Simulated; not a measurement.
# V_Cl in KCl (Fm-3m), charge +1, part 2 of 2

Aim: the structure, spin and electronic states of V_Cl in KCl (Fm-3m) with charge +1. The model is a cell of 54 host atoms with 1 Cl taken out.

Plane-wave PAW DFT, PBEsol; relaxation and single points of a defect supercell at fixed charge in a uniform background.

So far: The structure; Relaxing the atoms, PBEsol.

## Step 3: Single point on the relaxed structure

Level of this step: plane-wave PAW DFT, PBEsol; single point of a charged defect supercell on the structure relaxed with PBEsol.

Defect states can disperse in a cell of this size, so the energy is taken again at a 2×2×2 shifted mesh, on the relaxed structure. This run also reports how far each state near the gap is spread.

The sampling is now a 2×2×2 shifted mesh.

Input file qp1.point/input.yaml:

```yaml
crystal:
  checkpoint: "../qp1.relax.run"
  host: checkpoint
total_charge: 1
basis:
  ecutwfc: 420
  xc_grid: 2
hamiltonian:
  xc: pbesol
kpoints:
  mp_grid: { grid: [2, 2, 2], shift: [0.5, 0.5, 0.5] }
scf:
  occupations: { method: fermi_dirac, width: 0.01 }
  max_iter: 60
output:
  forces: true
  eigenvalues: true
  charged_corrections:
    epsilon: 2.38
    static_epsilon: 5.25
    defect_position: [0.5, 0.5, 0.5]
  eigenstates: { localisation: true }
  populations: true
  band_densities: [{ bands: [v1, v1] }, { bands: [c1, c1] }]
  write_density: true
  write_potential: true
  volumetric_format: npy
checkpoint:
  read: "../qp1.relax.run"
  write: "../qp1.point.run"
  compress: false
  write_wavefunctions: false
  write_every: 100000
```

Launch:

```bash
dft run input.yaml --threads 4 --pin off --max-ram 14131MiB --backend cpu --events-out ev --progress --plain --runs-dir out
```

Numbers of over 12 decimals in the logs are rounded to 6 here.

Output:

```text
[...]
crystal.checkpoint: the structure is that of <dir>, a `relax` run, at its step 4: its result, under pbesol at a charge of 1 e; 53 atoms read, 0 with a starting moment; crystal.structure_sha256 for this input is
[...]
Crystal: 53 atoms, lattice volume = 1642.389 Å³
Basis set: ecut = 420 eV, 32143 PW (Γ), exchange–correlation on 180×180×180 points (8 copies of the dense FFT grid, shifted against one another)
Bands: 265, of which v1, the nominal top of the filled ones, is band 212 counted from 1 (211 counted from 0)
Symmetry: 1 space group operations
[...]
k-points: 4 of 8 (time reversal used)
[...]
SCF iter   4: F=-68620.074265 eV  HF=-68620.074265 eV  |F-HF|=6.39e-8  |Δ(HF+E_count)|=   1.93e-6  Δρ=1.08e-6  dr2=2.91e-8  ethr=2.36e-11  ⟨swp⟩=19.8  Hψ=8758  notcnv=0
SCF 1 converged in 4 iterations: F = -68620.074265 eV  dr2 = 2.91e-8
[...]
WARN: The input density's exchange-correlation potential varies sharply where the density is thin. Do not read a vacuum level from v_tot or v_xc, or from such a field of the output density. [...]
SCF converged after 4 iterations
Free energy (F): -68620.074265 eV
[...]
Internal energy: -68620.074265 eV  (E = F + TS)
E sigma→0 (E₀):  -68620.074265 eV
Fermi energy:    3.307331 eV
[...]
--- Forces (eV/Å), atoms counted from 1 ---
  atom   1  K     -0.00655133    -0.00054335     0.00311741
  atom   2  Cl    -0.00566670     0.00286678    -0.00057606
  [... 7 atoms left out ...]
  atom  10  Cl    -0.00153337    -0.00124858    -0.00257616
  [... 11 atoms left out ...]
  atom  22  Cl     0.00517135     0.00103038     0.00036356
  [... 3 atoms left out ...]
  atom  26  Cl     0.00178001    -0.00101746     0.00047898
  [... 1 atom left out ...]
  atom  28  K      0.00362351     0.00062300     0.00834717
  [... 3 atoms left out ...]
  atom  32  K      0.00379059     0.01650046     0.00603802
  [... 1 atom left out ...]
  atom  34  K     -0.00665610    -0.00033047     0.00353081
  [... 9 atoms left out ...]
  atom  44  K      0.00704411     0.00150580    -0.00119577
  atom  45  Cl    -0.00101912     0.00362914    -0.00026996
  atom  46  K     -0.00254228    -0.00824794     0.00036994
  [... 3 atoms left out ...]
  atom  50  K      0.00527234     0.00523249    -0.01247070
  [... 3 atoms left out ...]
  max |Σ_I F_I| component: 5.09e-6 eV/Å
--- Charged-cell corrections in eV (Makov–Payne, q = +1.000 e, ε = 2.380 of the electrons, 5.250 with the ions) ---
[...]
E_corr1          = +0.740558  (monopole, q²α_M/2εL)
  F Makov-Payne    = n/a  (the rows are of the electrons' constant alone; dft place-levels tells what screens the charge)
[...]
--- Band table (eV) ---
[...]
[... further k-points left out ...]
--- Löwdin populations: 53 sites ---
  site symbol       q [e]
     0      K      8.2391
     1     Cl      7.6967
  [... 7 atoms left out ...]
     9     Cl      7.6976
  [... 11 atoms left out ...]
    21     Cl      7.6976
  [... 3 atoms left out ...]
    25     Cl      7.6976
  [... 1 atom left out ...]
    27      K      8.2214
  [... 3 atoms left out ...]
    31      K      8.2215
  [... 1 atom left out ...]
    33      K      8.2214
  [... 9 atoms left out ...]
    43      K      8.2214
    44     Cl      7.6976
    45      K      8.2214
  [... 3 atoms left out ...]
    49      K      8.2214
  [... 3 atoms left out ...]
  spilling = 0.003703 (of n_electrons = 424.000000)
--- Band densities, each state counted as filled ---
  window                                       electrons  max residual (eV)  cut levels
  bands: [v1, v1]                               2.000000             2.7e-9           1
  bands: [c1, c1]                               2.000000             3.9e-4           0
```

It took 2.4 min on 4 threads of Arm Neoverse V1, shared host; peak memory 7 GiB; 9.3 min of CPU time.

Under PBEsol at a 2×2×2 shifted mesh the largest force component on this structure is 0.02 eV/Å.

States next to the filling edge at the first k-point, on the run's own zero (eigenstates.tsv). The participation number counts the atoms that a state is spread over, of 53; bands count from 0.

```
spin  band  energy (eV)  occupation  participation  largest share on  share
both   206        0.732        2.00           16.3              Cl20   0.10
both   207        0.735        2.00           14.3              Cl47   0.15
both   208        0.735        2.00           13.8              Cl51   0.13
both   209        0.793        2.00           21.9               Cl2   0.09
both   210        0.859        2.00           23.5              Cl20   0.07
both   211        0.859        2.00           23.5              Cl51   0.07
both   212        5.748        0.00           19.0               K44   0.09
both   213        6.609        0.00           36.1               K28   0.05
both   214        7.276        0.00           47.5               K28   0.03
both   215        7.513        0.00           31.0               K50   0.07
both   216        7.514        0.00           31.4               K34   0.07
```

Under PBEsol at the first k-point of a 2×2×2 shifted mesh, the highest filled state is spread over 23 of 53 atoms, and the lowest empty one, 4.89 eV above it, is spread over 19 of 53 atoms.

Valence electrons by atom (Löwdin), nearest atoms first, with the excess over far atoms of the same element, which can also hold differences between inequivalent host sites (the log counts sites from 0):

```
atom  distance from the centre (Å)  electrons  excess
 K44                          3.34      8.221  -0.015
 K28                          3.35      8.221  -0.015
 K46                          3.35      8.221  -0.015
 K34                          3.36      8.221  -0.015
 K32                          3.36      8.221  -0.015
 K50                          3.36      8.221  -0.015
Cl22                          4.33      7.698   0.001
Cl26                          4.33      7.698   0.001
```

Smooth density of the highest filled band in the ac plane at fractional y = 0.500, through the centre, with atoms of Cl within 0.45 Å of it.

Values in units of 1e-2 Å⁻³, 13 rows by 16 columns, each cell a mean:
```
0.0 0.1 0.1 0.0 0.0 0.0 0.1 0.1 0.0 0.0 0.0 0.1 0.3 0.1 0.0 0.0
0.0 0.3 0.5 0.2 0.0 0.0 0.3 1.0 0.1 0.0 0.0 0.2 1.7 0.9 0.2 0.0
0.0 0.1 0.4 0.6 0.1 0.0 0.1 0.2 0.8 0.5 0.0 0.0 0.3 1.1 1.5 0.2
0.0 0.0 0.1 0.2 0.1 0.0 0.0 0.0 0.2 0.2 0.0 0.0 0.0 0.2 0.5 0.1
0.0 0.1 0.0 0.0 0.0 0.0 0.0 0.0 0.0 0.0 0.0 0.0 0.1 0.0 0.0 0.0
0.0 0.4 0.8 0.1 0.0 0.0 0.0 0.0 0.0 0.0 0.0 0.2 0.8 0.3 0.0 0.0
0.0 0.1 0.4 0.6 0.1 0.0 0.0 0.0 0.0 0.0 0.0 0.0 0.3 0.6 0.4 0.0
0.0 0.0 0.1 0.6 0.2 0.0 0.0 0.0 0.0 0.0 0.0 0.0 0.0 0.4 0.5 0.1
0.0 0.0 0.0 0.0 0.0 0.0 0.0 0.0 0.0 0.0 0.0 0.0 0.0 0.0 0.0 0.0
0.1 0.6 0.5 0.0 0.0 0.0 0.2 0.4 0.0 0.0 0.0 0.1 0.2 0.1 0.0 0.0
0.0 0.8 1.4 0.7 0.1 0.0 0.2 0.8 0.4 0.2 0.0 0.1 0.5 0.4 0.2 0.0
0.0 0.0 0.4 1.7 0.5 0.0 0.0 0.0 0.6 0.5 0.0 0.0 0.1 0.4 0.3 0.0
0.0 0.0 0.0 0.1 0.1 0.0 0.0 0.0 0.0 0.1 0.0 0.0 0.0 0.0 0.0 0.0
```
Columns run along a (13.2 Å), rows up along c (13.2 Å). Atoms in or near the plane, at fractional coordinates: Cl at (0.17, 0.17), Cl at (0.17, 0.50), Cl at (0.17, 0.83), Cl at (0.50, 0.17), Cl at (0.50, 0.83), Cl at (0.83, 0.17), Cl at (0.83, 0.50), Cl at (0.83, 0.83).

Smooth density of the lowest empty band in the ac plane at fractional y = 0.500, through the centre, with atoms of Cl within 0.45 Å of it.

Ten steps, logarithmic in the rise over the least value, from '0' (0.01 × 1e-2 Å⁻³) to '9' (3.01 × 1e-2 Å⁻³), each cell a mean:
```
3333221111111122333332221110000111222
2333321111111111233332221100000001122
2234431100111100134432221100122100111
1222343541022201454322221100122220001
1110035774023331367652011110012221001
1111014653135555324653001111000111000
1111111112456677665321011111110000001
1111122345677888887765432211111111111
2111012345678899998887654311011221112
2220000245778999999998775410000222222
3332135424678999999999887531553233333
3334445762478899999999988752575344333
3333433674257889999999998764366433333
2223321343036788999999998876423421233
2222221000024567889999998876532000122
1111111111123456778888888776543211111
1100011111112223456777777765322211111
1000000011111100233456666542222001111
1000222000111101567522444421576410111
1000222210011110245662123211575420111
1100022220001122234442001210133443222
2111001110001122334421001111000234332
2221100000001122333332211111111223333
3222211100111122233332221111111122233
```
Columns run along a (13.2 Å), rows up along c (13.2 Å). Atoms in or near the plane, at fractional coordinates: Cl at (0.17, 0.17), Cl at (0.17, 0.50), Cl at (0.17, 0.83), Cl at (0.50, 0.17), Cl at (0.50, 0.83), Cl at (0.83, 0.17), Cl at (0.83, 0.50), Cl at (0.83, 0.83).

Electrostatic potential energy in the ac plane at fractional y = 0.500, through the centre, with atoms of Cl within 0.45 Å of it. With pseudopotentials it is smooth inside the atoms' cores, unlike the true potential.

Ten even steps from '0' (-45 eV) to '9' (7 eV), each cell a mean:
```
9999999999999999999999999999999999999
9999999999999999999999999999999999999
9998645899999999645799999999743589999
9998400169999999400159999999710037999
9999830027999999830017999999961005999
9999997558999999997558999999998667999
9999999999999999999999999999999999999
9999999999999999999999999999999999999
9999999999999999999999999999999999999
9999999999999999999999999999999999999
9998534799999999999999999999633699999
9998400159999999999999999999500048999
9999840027999999999999999999851016999
9999997668999999999999999999998668999
9999999999999999999999999999999999999
9999999999999999999999999999999999999
9999999999999999999999999999999999999
9999999999999999989999999999989999999
9998534799999999523589999999622589999
9998300169999999500038999999610038999
9999730038999999952017999999962016999
9999997678999999998778999999998778999
9999999999999999999999999999999999999
9999999999999999999999999999999999999
```
Columns run along a (13.2 Å; values clipped at the 3rd and 97th percentile), rows up along c (13.2 Å). Atoms in or near the plane, at fractional coordinates: Cl at (0.17, 0.17), Cl at (0.17, 0.50), Cl at (0.17, 0.83), Cl at (0.50, 0.17), Cl at (0.50, 0.83), Cl at (0.83, 0.17), Cl at (0.83, 0.50), Cl at (0.83, 0.83).

From the caveats of place-levels on the PBEsol run of this state at a 2×2×2 shifted mesh, each cut to its opening words:

- charge +1: its alignment with the host at atomic sites is doubtful: the cell is too small to show whether the defect's potential has decayed: take a larger one

## Step 4: Summary of results

```yaml
charge: +1
total_moment: none, the run has no spin polarisation
energy_gained_in_the_first_finished_relaxation_of_this_state_as_set_up: 0.62 eV, from the randomly displaced start
largest_displacement_from_the_ideal_sites: 0.24 Å
atoms_nearest_to_the_centre: K 3.34, K 3.35, K 3.35, K 3.36, K 3.36, K 3.36 Å
correction_by_place_levels_image_charge_and_alignment_pbesol: 0.21 eV
highest_filled_state_at_the_first_k_point: spread over 23 of 53 atoms
lowest_empty_state_at_the_first_k_point: 4.89 eV above it, spread over 19 of 53 atoms
```

What this shows: At charge +1 the cell relaxes by 0.62 eV from its start (a figure that depends in part on that start) in its first finished relaxation; after the last one (PBEsol) atoms stand up to 0.24 Å from the ideal sites; at the first k-point the highest filled state is spread over 23 of 53 atoms and the lowest empty one lies 4.89 eV above it. place-levels (PBEsol) holds charge +1 at 0 μB, and puts (+1/0) at 4.09 eV above the valence top, with a gap of 5.10 eV. The energy fell by 0.620 eV from the randomly displaced start; against the sites as typed, K32 ends farthest off, by 0.24 Å, once the mean shift is taken out. Against a neutral run at the same places, place-levels reads the difference in charge as narrow (1.26 Å where it is widest against the cell, wide from 1.87 Å); the carrier so read can be that of either run. Keep in mind: PBEsol makes the gap too small and tends to spread out bound carriers.

[Logs are printed without paths, hosts, clocks, repeated set-up lines and the standing remarks that a program may print on its own settings, such as how far it seeks lower states.]

[Hosts, paths, dates, database ids (printed as entryN), source tags and the programs' standing remarks are cut or masked in the printed files.]

[A defect's name tells the site on which it was built; relaxed atoms can leave that site.]

[For some hosts the program warned that the k-mesh of the response run may be too coarse for force constants and the static dielectric constant; such warnings are not shown here.]
